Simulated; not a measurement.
**The substitutional impurity Se_O in SrO (Fm-3m) at charge +1**

How does the lattice of SrO (Fm-3m) respond to Se_O at charge +1, and which states lie at the filling edge? The model is a cell of 54 host atoms with 1 O taken out and 1 Se put in.

Program: an electronic-structure code. Level of theory: plane-wave PAW DFT, r2SCAN; relaxation and single points of a defect supercell at fixed charge in a uniform background. Results are calculated unless marked as measured.

### 1. The starting structure

The cell holds 54 atoms: 27 Sr, 26 O and 1 Se. Its edges and angles: a = 10.947 Å, b = 10.947 Å, c = 10.947 Å, α = 60.0°, β = 60.0°, γ = 60.0°. It derives from SrO (space group Fm-3m). Nearest the centre at fractional (0.667, 0.667, 0.333): Se52 at 0.00 Å, Sr27 at 2.58 Å, Sr33 at 2.58 Å, Sr31 at 2.58 Å, Sr43 at 2.58 Å, Sr45 at 2.58 Å, Sr49 at 2.58 Å, O46 at 3.65 Å. The cell carries charge +1.

As a file:

```xyz
54
Lattice="0.0000 7.7404 7.7404 7.7404 0.0000 7.7404 7.7404 7.7404 0.0000" Properties=species:S:1:pos:R:3 pbc="T T T"
Sr    2.5801    2.5801    2.5801
O     0.0000    0.0000    0.0000
Sr    5.1603    5.1603    2.5801
O     2.5801    2.5801    0.0000
Sr    7.7404    7.7404    2.5801
O     5.1603    5.1603    0.0000
Sr    5.1603    2.5801    5.1603
O     2.5801    0.0000    2.5801
Sr    7.7404    5.1603    5.1603
O     5.1603    2.5801    2.5801
Sr   10.3205    7.7404    5.1603
O     7.7404    5.1603    2.5801
Sr    7.7404    2.5801    7.7404
O     5.1603    0.0000    5.1603
Sr   10.3205    5.1603    7.7404
O     7.7404    2.5801    5.1603
Sr   12.9007    7.7404    7.7404
O    10.3205    5.1603    5.1603
Sr    2.5801    5.1603    5.1603
O     0.0000    2.5801    2.5801
Sr    5.1603    7.7404    5.1603
O     2.5801    5.1603    2.5801
Sr    7.7404   10.3205    5.1603
O     5.1603    7.7404    2.5801
Sr    5.1603    5.1603    7.7404
O     2.5801    2.5801    5.1603
Sr    7.7404    7.7404    7.7404
O     5.1603    5.1603    5.1603
Sr   10.3205   10.3205    7.7404
O     7.7404    7.7404    5.1603
Sr    7.7404    5.1603   10.3205
O     5.1603    2.5801    7.7404
Sr   10.3205    7.7404   10.3205
O     7.7404    5.1603    7.7404
Sr   12.9007   10.3205   10.3205
O    10.3205    7.7404    7.7404
Sr    2.5801    7.7404    7.7404
O     0.0000    5.1603    5.1603
Sr    5.1603   10.3205    7.7404
O     2.5801    7.7404    5.1603
Sr    7.7404   12.9007    7.7404
O     5.1603   10.3205    5.1603
Sr    5.1603    7.7404   10.3205
O     2.5801    5.1603    7.7404
Sr    7.7404   10.3205   10.3205
O     5.1603    7.7404    7.7404
Sr   10.3205   12.9007   10.3205
O     7.7404   10.3205    7.7404
Sr    7.7404    7.7404   12.9007
O     5.1603    5.1603   10.3205
Sr   10.3205   10.3205   12.9007
Se    7.7404    7.7404   10.3205
Sr   12.9007   12.9007   12.9007
O    10.3205   10.3205   10.3205
```

Known beforehand: the electronic dielectric constant, 3.86, and the static one, 21.43, computed on the host (DFPT, PBEsol, on the r2SCAN cell), and a cell off the functional's own equilibrium shifts the ionic part.

The cell's shortest repeat is 10.9 Å.

The total moment is held at 1 μB.

### 2. Relaxation, r2SCAN

Random displacements of about 0.05 Å break the site symmetry at the start, so that the relaxation can reach a distorted minimum if there is one. Forces are taken at one point at (¼, ¼, ¼). The cell holds 1 electron fewer than the neutral one, with a uniform background that keeps it neutral on the whole. The electron count is odd, so at least one spin is unpaired; this run locks the moment at 1 μB.

qp1_M1.relax/input.yaml

```yaml
crystal:
  lattice:
    - [0.0, 2.58013597, 2.58013597]
    - [2.58013597, 0.0, 2.58013597]
    - [2.58013597, 2.58013597, 0.0]
  atoms:
    - { symbol: Sr, position: [0.5, 0.5, 0.5] }
    - { symbol: O, position: [0.0, 0.0, 0.0] }
  supercell: [3, 3, 3]
  defects: [{ substitution: { at: 51, symbol: Se } }]
total_charge: 1
basis:
  ecutwfc: 500
  xc_grid: 2
hamiltonian:
  xc: r2scan
  pseudopotentials: { kind: paw, paw: { folder: soft_1 } }
kpoints:
  mp_grid: { grid: [1, 1, 1], shift: [0.25, 0.25, 0.25] }
magnetization:
  spin_polarized: true
  initial_magnetization: 1
  spin_locking: { lock_magnetization: hard }
scf:
  occupations: { method: fixed }
  max_iter: 100
output:
  forces: true
  charged_corrections: { epsilon: 3.86, static_epsilon: 21.43 }
relax:
  f_tol: 0.02
  max_steps: 80
  random_displacement: { amplitude: 0.05, seed: 5376 }
checkpoint:
  write: "../qp1_M1.relax.run"
  compress: false
  write_wavefunctions: true
  write_every: 100000
```

On the command line:

```
$ dft run input.yaml --threads 4 --pin off --max-ram 15073MiB --backend cpu --events-out ev --progress --plain --runs-dir out
```

Numbers of over 12 decimals in the logs are rounded to 6 here.

Log:

```text
[... repeated set-up lines and file paths are left out, and long positions are rounded to six places ...]
Warning: This run holds its total moment fixed (magnetization.spin_locking.lock_magnetization: hard) and mixes its density by anderson or broyden (scf.mixing.algorithm, typed or taken by auto). [...]
Engine: dft, aarch64-unknown-linux-gnu
Pseudopotentials: kind: paw
Pseudopotential: Sr, paw, valence charge 10, recommended cutoff 500 eV (meta_gga), soft_1/Sr.paw
Pseudopotential: O, paw, valence charge 6, recommended cutoff 500 eV (meta_gga), soft_1/O.paw
Pseudopotential: Se, paw, valence charge 16, recommended cutoff 500 eV (meta_gga), soft_1/Se.paw
Functional definition: r2SCAN
  parameter k0 = 0.174
  parameter k1 = 0.065
  parameter a1 = 4.9479
  exchange = r2scan_x(k0 = k0, k1 = k1, a1 = a1)
  correlation = r2scan_c
Crystal: 54 atoms, lattice volume = 927.516 Å³
Basis set: ecut = 500 eV, 23505 PW (Γ), exchange–correlation on 160×160×160 points (8 copies of the dense FFT grid, shifted against one another)
Bands: 275, of which v1, the nominal top of the filled ones, is band 221 counted from 1 (220 counted from 0)
Symmetry: 1 space group operations
k-points: 1
Non-local potential: Sr, projectors of the file, l = 0: 3, l = 1: 2, l = 2: 2
Non-local potential: O, projectors of the file, l = 0: 2, l = 1: 2, l = 2: 1
Non-local potential: Se, projectors of the file, l = 0: 2, l = 1: 2, l = 2: 3, l = 3: 1
PAW form: soft (Blöchl's): semilocal exchange-correlation on the pseudo side does not see the compensation charge
PAW frozen core: Sr, regenerated for the run's functional (the file was generated under x = pbe(κ = 0.804, μ = 0.219515), c = pbe(β = 0.066725))
PAW frozen core: O, regenerated for the run's functional (the file was generated under x = pbe(κ = 0.804, μ = 0.219515), c = pbe(β = 0.066725))
PAW frozen core: Se, regenerated for the run's functional (the file was generated under x = pbe(κ = 0.804, μ = 0.219515), c = pbe(β = 0.066725))
PAW one-centre angular grid: Sr, 302 points (default); XC on 160 Gauss nodes
PAW one-centre angular grid: O, 302 points (default); XC on 160 Gauss nodes
PAW one-centre angular grid: Se, 590 points (default); XC on 160 Gauss nodes
Initial density: superposition of atomic densities (chi_scale 0.1, normalization cell, long waves kept (reshape's long-wave potential 0.28 eV rms))
Starting moments: Σ|m| = 1 μB on 54 of 54 sites
Initial wavefunctions: pseudopotential atomic-orbital guess
Functional: x = r2scan, c = r2scan; τ floored in thin density (d = 2e-4 eV/Å³)
SCF iter   1: F=—  HF=-116347.557434 eV  |F-HF|=—  |Δ(HF+E_count)|=         —  Δρ=3.98e-2 (↑3.77e-2 ↓3.98e-2)  dr2=5.31e1  dr2_τ=5.26e-1  dr2_m=6.98e-2  M=1.000 μB ∫|m|=1.064 μB  β_m=1.20  ethr=3.10e-3  ⟨swp⟩=8.5  Hψ=2727  notcnv=0  defer=103
preconditioner: auto → Resta (q_TF=auto, 2.410 Å⁻¹)  ε∞=3.2  [insulator: Δε(μ)=0.025 eV  Ē_g=15.807 eV  n_scr=228 (ndim 8)  ℏωp=23.7 eV  f_vac=0.000  ε∞_Penn≈3.2]
spin=Collinear: Resta preconditioning applied to the charge; magnetization (m = ρ↑ − ρ↓) channel mixes plain (no charge-response kernel on spin).
SCF iter   2: F=—  HF=-116342.971145 eV  |F-HF|=—  |Δ(HF+E_count)|=    4.59e0  Δρ=1.64e-2 (↑1.62e-2 ↓1.64e-2)  dr2=1.21e1  dr2_τ=1.87e-1  dr2_m=1.55e-2  M=1.000 μB ∫|m|=1.191 μB  β_m=1.20  ethr=3.10e-3  ⟨swp⟩=5.0  Hψ=1213  notcnv=0  defer=102  κ⁻¹=1.0e0(r=1)
SCF iter   3: F=—  HF=-116342.881657 eV  |F-HF|=—  |Δ(HF+E_count)|=   8.95e-2  Δρ=1.06e-2 (↑1.04e-2 ↓1.06e-2)  dr2=5.41e0  dr2_τ=3.68e-2  dr2_m=8.16e-3  M=1.000 μB ∫|m|=1.229 μB  β_m=1.20  ethr=2.75e-3  ⟨swp⟩=4.0  Hψ=609  notcnv=0  defer=102  κ⁻¹=4.1e-2(r=2)
SCF iter   4: F=—  HF=-116343.893516 eV  |F-HF|=—  |Δ(HF+E_count)|=    1.01e0  Δρ=6.80e-3 (↑4.33e-3 ↓6.80e-3)  dr2=1.02e0  dr2_τ=1.68e-2  dr2_m=7.18e-2  M=1.000 μB ∫|m|=1.291 μB  β_m=1.20  ethr=1.23e-3  ⟨swp⟩=6.0  Hψ=1061  notcnv=0  defer=103  κ⁻¹=1.8e-2(r=3)
SCF iter   5: F=—  HF=-116343.978350 eV  |F-HF|=—  |Δ(HF+E_count)|=   8.48e-2  Δρ=3.03e-3 (↑2.91e-3 ↓3.03e-3)  dr2=3.07e-1  dr2_τ=3.74e-3  dr2_m=2.11e-3  M=1.000 μB ∫|m|=1.266 μB  β_m=1.20  ethr=2.31e-4  ⟨swp⟩=4.0  Hψ=600  notcnv=0  defer=105  κ⁻¹=7.9e-3(r=4)
SCF iter   6: F=—  HF=-116344.026492 eV  |F-HF|=—  |Δ(HF+E_count)|=   4.81e-2  Δρ=2.77e-3 (↑1.81e-3 ↓2.77e-3)  dr2=1.50e-1  dr2_τ=2.34e-3  dr2_m=8.32e-3  M=1.000 μB ∫|m|=1.273 μB  β_m=1.20  ethr=6.97e-5  ⟨swp⟩=2.0  Hψ=556  notcnv=0  defer=105  κ⁻¹=1.2e-3(r=5)
SCF iter   7: F=—  HF=-116344.035396 eV  |F-HF|=—  |Δ(HF+E_count)|=   8.90e-3  Δρ=1.78e-3 (↑1.29e-3 ↓1.78e-3)  dr2=5.42e-2  dr2_τ=1.07e-3  dr2_m=3.72e-3  M=1.000 μB ∫|m|=1.260 μB  β_m=1.20  ethr=3.39e-5  ⟨swp⟩=3.0  Hψ=637  notcnv=0  defer=105  κ⁻¹=1.2e-3(r=6)
SCF iter   8: F=—  HF=-116344.045087 eV  |F-HF|=—  |Δ(HF+E_count)|=   9.69e-3  Δρ=1.18e-3 (↑7.27e-4 ↓1.18e-3)  dr2=2.27e-2  dr2_τ=4.15e-4  dr2_m=1.66e-3  M=1.000 μB ∫|m|=1.260 μB  β_m=1.20  ethr=1.23e-5  ⟨swp⟩=4.0  Hψ=606  notcnv=0  defer=105  κ⁻¹=4.3e-4(r=7)
SCF iter   9: F=—  HF=-116344.048940 eV  |F-HF|=—  |Δ(HF+E_count)|=   3.85e-3  Δρ=6.81e-4 (↑3.90e-4 ↓6.81e-4)  dr2=6.44e-3  dr2_τ=1.11e-4  dr2_m=6.18e-4  M=1.000 μB ∫|m|=1.258 μB  β_m=1.20  ethr=5.16e-6  ⟨swp⟩=4.0  Hψ=671  notcnv=0  defer=105  κ⁻¹=6.7e-5(r=8)
SCF iter  10: F=—  HF=-116344.051414 eV  |F-HF|=—  |Δ(HF+E_count)|=   2.47e-3  Δρ=4.18e-4 (↑2.79e-4 ↓4.18e-4)  dr2=2.37e-3  dr2_τ=3.36e-5  dr2_m=1.53e-4  M=1.000 μB ∫|m|=1.256 μB  β_m=1.20  ethr=1.46e-6  ⟨swp⟩=2.0  Hψ=627  notcnv=0  defer=105  κ⁻¹=2.3e-4(r=8)
SCF iter  11: F=—  HF=-116344.051855 eV  |F-HF|=—  |Δ(HF+E_count)|=   4.41e-4  Δρ=2.58e-4 (↑1.84e-4 ↓2.58e-4)  dr2=8.38e-4  dr2_τ=8.10e-6  dr2_m=2.27e-5  M=1.000 μB ∫|m|=1.255 μB  β_m=1.20  ethr=5.37e-7  ⟨swp⟩=2.5  Hψ=731  notcnv=0  defer=105  κ⁻¹=5.7e-5(r=8)
SCF iter  12: F=—  HF=-116344.052147 eV  |F-HF|=—  |Δ(HF+E_count)|=   2.92e-4  Δρ=1.68e-4 (↑9.84e-5 ↓1.68e-4)  dr2=3.08e-4  dr2_τ=3.38e-6  dr2_m=2.00e-5  M=1.000 μB ∫|m|=1.255 μB  β_m=1.20  ethr=1.90e-7  ⟨swp⟩=2.0  Hψ=727  notcnv=0  defer=105  κ⁻¹=1.2e-4(r=8)
SCF iter  13: F=—  HF=-116344.052227 eV  |F-HF|=—  |Δ(HF+E_count)|=   8.02e-5  Δρ=1.16e-4 (↑6.99e-5 ↓1.16e-4)  dr2=1.54e-4  dr2_τ=8.14e-7  dr2_m=5.72e-6  M=1.000 μB ∫|m|=1.255 μB  β_m=1.20  ethr=6.99e-8  ⟨swp⟩=2.0  Hψ=723  notcnv=0  defer=105  κ⁻¹=7.7e-5(r=8)
SCF iter  14: F=—  HF=-116344.052280 eV  |F-HF|=—  |Δ(HF+E_count)|=   5.28e-5  Δρ=8.49e-5 (↑5.01e-5 ↓8.49e-5)  dr2=8.53e-5  dr2_τ=6.01e-7  dr2_m=3.87e-6  M=1.000 μB ∫|m|=1.255 μB  β_m=1.20  ethr=3.50e-8  ⟨swp⟩=2.0  Hψ=724  notcnv=0  defer=105  κ⁻¹=4.7e-5(r=8)
[...]
SCF iter  14: F=—  HF=-116347.103145 eV  |F-HF|=—  |Δ(HF+E_count)|=   2.14e-9  Δρ=5.81e-6 (↑3.94e-6 ↓5.81e-6)  dr2=6.21e-7  dr2_τ=1.16e-8  dr2_m=3.60e-8  M=1.000 μB ∫|m|=1.209 μB  β_m=1.20  ethr=2.32e-10  ⟨swp⟩=2.5  Hψ=974  notcnv=0  defer=98  κ⁻¹=1.2e-5(r=8)
SCF iter  15: F=—  HF=-116347.103145 eV  |F-HF|=—  |Δ(HF+E_count)|=   7.58e-8  Δρ=2.13e-6 (↑1.49e-6 ↓2.13e-6)  dr2=1.15e-7  dr2_τ=9.31e-10  dr2_m=8.96e-9  M=1.000 μB ∫|m|=1.209 μB  β_m=1.20  ethr=1.41e-10  ⟨swp⟩=2.5  Hψ=892  notcnv=0  defer=98  κ⁻¹=4.4e-5(r=8)
SCF iter  16: F=—  HF=-116347.103145 eV  |F-HF|=—  |Δ(HF+E_count)|=   2.76e-9  Δρ=1.39e-6 (↑7.43e-7 ↓1.39e-6)  dr2=2.54e-8  dr2_τ=3.47e-10  dr2_m=5.28e-9  M=1.000 μB ∫|m|=1.209 μB  β_m=1.20  ethr=2.27e-11  ⟨swp⟩=4.5  Hψ=1685  notcnv=0  κ⁻¹=4.6e-5(r=8)
SCF iter  17: F=—  HF=-116347.103145 eV  |F-HF|=—  |Δ(HF+E_count)|=   1.46e-8  Δρ=1.12e-6 (↑3.72e-7 ↓1.12e-6)  dr2=1.79e-8  dr2_τ=1.25e-10  dr2_m=2.31e-9  M=1.000 μB ∫|m|=1.209 μB  β_m=1.20  ethr=5.76e-12  ⟨swp⟩=3.5  Hψ=1522  notcnv=0  κ⁻¹=3.1e-5(r=8)
SCF iter  18: F=—  HF=-116347.103145 eV  |F-HF|=—  |Δ(HF+E_count)|=   2.10e-9  Δρ=7.97e-7 (↑3.30e-7 ↓7.97e-7)  dr2=1.07e-8  dr2_τ=7.80e-11  dr2_m=1.05e-9  M=1.000 μB ∫|m|=1.209 μB  β_m=1.20  ethr=4.05e-12  ⟨swp⟩=3.5  Hψ=1522  notcnv=0  κ⁻¹=2.5e-5(r=8)
SCF iter  19: F=-116347.103145 eV  HF=-116347.103145 eV  |F-HF|=2.76e-10  |Δ(HF+E_count)|=  2.47e-10  Δρ=2.48e-7 (↑2.12e-7 ↓2.48e-7)  dr2=1.88e-9  dr2_τ=1.67e-11  dr2_m=1.10e-10  M=1.000 μB ∫|m|=1.209 μB  ethr=2.43e-12  ⟨swp⟩=3.0  Hψ=1439  notcnv=0
at 1 of the mixer's solves, the last at iteration 3, it left a direction of its history that read negative out of its fit and stepped the other way along it
SCF 12 converged in 19 iterations: F = -116347.103145 eV  dr2 = 1.88e-9
relax step  12: F+E_penalty+E_count = -116347.10314457 eV  Δ(F+E_penalty+E_count) = -1.033e-5 eV  max|allowed force component| = 2.424e-3 eV/Å  Δτ_max = 0.0009 Å  (19 SCF iters, accepted)
NSCF: frozen V_eff on 1 k-points
the band table was solved once a step of the walk had ended and its energy, with any forces and stress, was formed, with the checks that follow a solve (2904 applications of the Hamiltonian). They found nothing against the state; [...]
iter 1 solved again at ethr=1.00e-12 eV; its pass at ethr=3.10e-3 eV (dr2=2.03e-9 eV) is discarded
SCF iter   1: F=—  HF=-116347.103145 eV  |F-HF|=—  |Δ(HF+E_count)|=         —  Δρ=2.48e-7 (↑2.12e-7 ↓2.48e-7)  dr2=1.88e-9  dr2_τ=1.68e-11  dr2_m=1.10e-10  M=1.000 μB ∫|m|=1.209 μB  β_m=1.20  ethr=1.00e-12  ⟨swp⟩=2.0  Hψ=1966  notcnv=0
SCF iter   2: F=-116347.103145 eV  HF=-116347.103145 eV  |F-HF|=8.59e-10  |Δ(HF+E_count)|=  3.35e-10  Δρ=3.39e-7 (↑1.46e-7 ↓3.39e-7)  dr2=2.35e-9  dr2_τ=1.26e-11  dr2_m=1.84e-10  M=1.000 μB ∫|m|=1.209 μB  ethr=1.00e-12  ⟨swp⟩=2.0  Hψ=997  notcnv=0
SCF 13 converged in 2 iterations: F = -116347.103145 eV  dr2 = 2.35e-9
NSCF: frozen V_eff on 1 k-points
the band table was solved once a step of the walk had ended and its energy, with any forces and stress, was formed, with the checks that follow a solve (1953 applications of the Hamiltonian). They found nothing against the state; [...]
SCF converged after 2 iterations
Stability not checked: this state was not tested for a lower state beside it, because the mixer in use, unlike msr1, does not test its closes by its own steps (another_mixer; see scf.mixing.algorithm and scf.lower_state_search)
Magnetization: 1.0000 μB (221.0000 up, 220.0000 down)
Absolute magnetization: 1.2026 μB (∫|ρ↑−ρ↓|, with the PAW one-centre terms)
Spin contamination: 0.0026 ħ² per cell (⟨S²⟩ above its minimum at these occupations)
Per-site moments (μB) at R_I (Å): [(-0.000641381, 1.057806), (0.036401, 0.990671), (-0.000641629, 1.057774), [... 51 left out ...]
Free energy (F): -116347.103145 eV
Harris-Foulkes:  -116347.103145 eV  (|F-HF|=8.59e-10)
Internal energy: -116347.103145 eV  (E = F + TS)
E sigma→0 (E₀):  -116347.103145 eV
Fermi energy:    7.757318 (↑ 7.698441, ↓ 7.757318) eV
--- Per-component energies (eV) ---
  E_band       = -2212.694553
  E_kinetic    = 10898.656319
  E_local      = -26248.732529  (includes V_loc(G=0)·N_el)
  E_nonlocal   = 7267.782272
  E_hartree    = 7706.652631
  E_xc         = -6434.931128
  E_vxc        = -7436.615856  (∫ρ·V_xc dr)
  E_paw        = -79636.550604  (= ΣΔE_a)
  E_vpaw       = -2531.291500  (= ΣTr[D̂ρ^β])
  E_aug_tail   = 0.007137  (compensation charges beyond the density's cutoff)
  E_vtau       = 424.193997  (kinetic-family band-sum trace: ∫τ·v_τ [+ j·A + Jᵃ·Aᵃ] dr)
  E_ewald      = -29893.449036
  E_core_change = -6.538207  (= ΣΔE_core)
  E_smearing   = -0.000000  (= −TS)
  E_closure    = -0.000000  (closes the sum)
  E_deformation_potential = 18.822242  (in the stress; not in F)
  Σ components = -116347.103145   (vs F -116347.103145, Δ=0.00e0)
--- Forces (eV/Å), atoms counted from 1 ---
  atom   1  Sr    -0.00178090    -0.00097602     0.00033219
  atom   2  O     -0.00017960    -0.00079050     0.00084265
  [... 24 atoms left out ...]
  atom  27  Sr     0.00008010     0.00057625     0.00039857
  [... 3 atoms left out ...]
  atom  31  Sr    -0.00034931    -0.00014356     0.00100399
  [... 1 atom left out ...]
  atom  33  Sr     0.00033496    -0.00014690     0.00051395
  [... 2 atoms left out ...]
  atom  36  O     -0.00002160     0.00010835    -0.00017002
  [... 6 atoms left out ...]
  atom  43  Sr    -0.00002163    -0.00031222    -0.00051828
  [... 1 atom left out ...]
  atom  45  Sr     0.00020848    -0.00023710    -0.00013865
  [... 2 atoms left out ...]
  atom  48  O     -0.00008814    -0.00002358     0.00014280
  atom  49  Sr     0.00038137    -0.00135133    -0.00036205
  [... 2 atoms left out ...]
  atom  52  Se    -0.00014205     0.00033239    -0.00029254
  [... 1 atom left out ...]
  atom  54  O      0.00020881     0.00014833    -0.00049919
  max |Σ_I F_I| component: 2.96e-3 eV/Å
--- Charged-cell corrections in eV (Makov–Payne, q = +1.000 e, ε = 21.430) ---
  F (periodic)     = -116347.103145  (uncorrected; the corrections below are reported, never added to it)
  E_corr1          = +0.099502  (monopole, q²α_M/2εL)
  F Makov-Payne    = -116347.003643  (F + E_corr1; no measured alignment; for a localised charge, not one spread in a band: unchecked)
  no potential alignment in this run, which stands beside a crystal: run the host's input off dft write-host-input, and read the two finished runs by dft place-levels (neither reads a slab, a wire or a sheet, whose cell leaves a vacuum)
--- Band table (eV) ---
  k-point 0 ↑: bands = ["-38.5742", "-38.5344", "-38.5291", "-38.3934", [... 267 left out ...] "15.7616", "15.7736", "15.8028", "16.0946"]
  k-point 0 ↓: bands = ["-38.4969", "-38.4738", "-38.4690", "-38.3838", [... 267 left out ...] "15.7725", "15.7778", "15.8118", "16.1114"]
--- Relaxed structure (12 steps of the walk, 12 accepted, 0 SCFs on fresh bases) ---
  F+E_penalty+E_count = -116347.10314457 eV   max|allowed force component| = 2.424e-3 eV/Å
  atoms:
    - { symbol: Sr, position: [0.167002, 0.167329, 0.166488] }
    - { symbol: O, position: [0.003592, 0.004492, -0.004395] }
    [... 24 atoms left out ...]
    - { symbol: Sr, position: [0.483909, 0.486702, 0.513959] }
    [... 3 atoms left out ...]
    - { symbol: Sr, position: [0.485462, 0.846403, 0.151313] }
    [... 1 atom left out ...]
    - { symbol: Sr, position: [0.485869, 0.847323, 0.516086] }
    [... 2 atoms left out ...]
    - { symbol: O, position: [0.330698, 0.666957, 0.669339] }
    [... 6 atoms left out ...]
    - { symbol: Sr, position: [0.848697, 0.486520, 0.149517] }
    [... 1 atom left out ...]
    - { symbol: Sr, position: [0.849064, 0.487449, 0.514295] }
    [... 2 atoms left out ...]
    - { symbol: O, position: [0.667307, 0.332582, 0.667382] }
    - { symbol: Sr, position: [0.850680, 0.847151, 0.151633] }
    [... 2 atoms left out ...]
    - { symbol: Se, position: [0.667281, 0.666949, 0.332776] }
    [... 1 atom left out ...]
    - { symbol: O, position: [0.667467, 0.666817, 0.669303] }
```

It took 14 min on 4 threads of Arm Neoverse V2, shared host; peak memory 4 GiB; 56 min of CPU time.

Relaxation path:

| step | energy less that of the first step (eV) | largest force component (eV/Å) |
| --- | --- | --- |
| 1 | 0.0000 | 5.2593 |
| 2 | -2.6162 | 1.0263 |
| 3 | -2.8244 | 0.4891 |
| 4 | -3.0413 | 0.1292 |
| 5 | -3.0469 | 0.0597 |
| 6 | -3.0476 | 0.0557 |
| 7 | -3.0508 | 0.0047 |
| 8 | -3.0508 | 0.0047 |
| 9 | -3.0508 | 0.0030 |
| 10 | -3.0508 | 0.0017 |
| 11 | -3.0508 | 0.0020 |
| 12 | -3.0508 | 0.0024 |

The atoms that moved most (Å, from the sites as typed, ahead of the random displacement, the mean shift of all atoms taken out):

| atom | dx | dy | dz | length |
| --- | --- | --- | --- | --- |
| Sr43 | -0.235 | -0.014 | 0.008 | 0.236 |
| Sr33 | 0.235 | 0.015 | -0.008 | 0.235 |
| Sr49 | -0.007 | 0.017 | 0.234 | 0.235 |
| Sr27 | 0.007 | -0.017 | -0.234 | 0.235 |
| Sr31 | -0.016 | -0.232 | -0.018 | 0.233 |
| Sr45 | 0.016 | 0.232 | 0.018 | 0.233 |
| O8 | -0.058 | 0.006 | -0.003 | 0.058 |
| O24 | 0.058 | -0.006 | 0.003 | 0.058 |

The largest force component ends at 0.0024 eV/Å, within the tolerance of 0.02 eV/Å. The energy fell by 3.05 eV, counted from the randomly displaced start.

Neighbours of Se52 at the end:

| atom | distance (Å) |
| --- | --- |
| Sr31 | 2.812 |
| Sr45 | 2.812 |
| Sr49 | 2.814 |
| Sr27 | 2.815 |
| Sr33 | 2.815 |
| Sr43 | 2.815 |
| O38 | 3.661 |
| O48 | 3.661 |
| O22 | 3.665 |
| O10 | 3.665 |
| O40 | 3.671 |
| O46 | 3.671 |
| O50 | 3.684 |
| O54 | 3.684 |
| O14 | 3.684 |
| O36 | 3.684 |

(Continued in part 2 of 2.)

[Logs are printed without paths, hosts, clocks, repeated set-up lines and the standing remarks that a program may print on its own settings, such as how far it seeks lower states.]

[Hosts, paths, dates, database ids (printed as entryN), source tags and the programs' standing remarks are cut or masked in the printed files.]

[A defect's name tells the site on which it was built; relaxed atoms can leave that site.]

[For some hosts the program warned that the k-mesh of the response run may be too coarse for force constants and the static dielectric constant; such warnings are not shown here.]
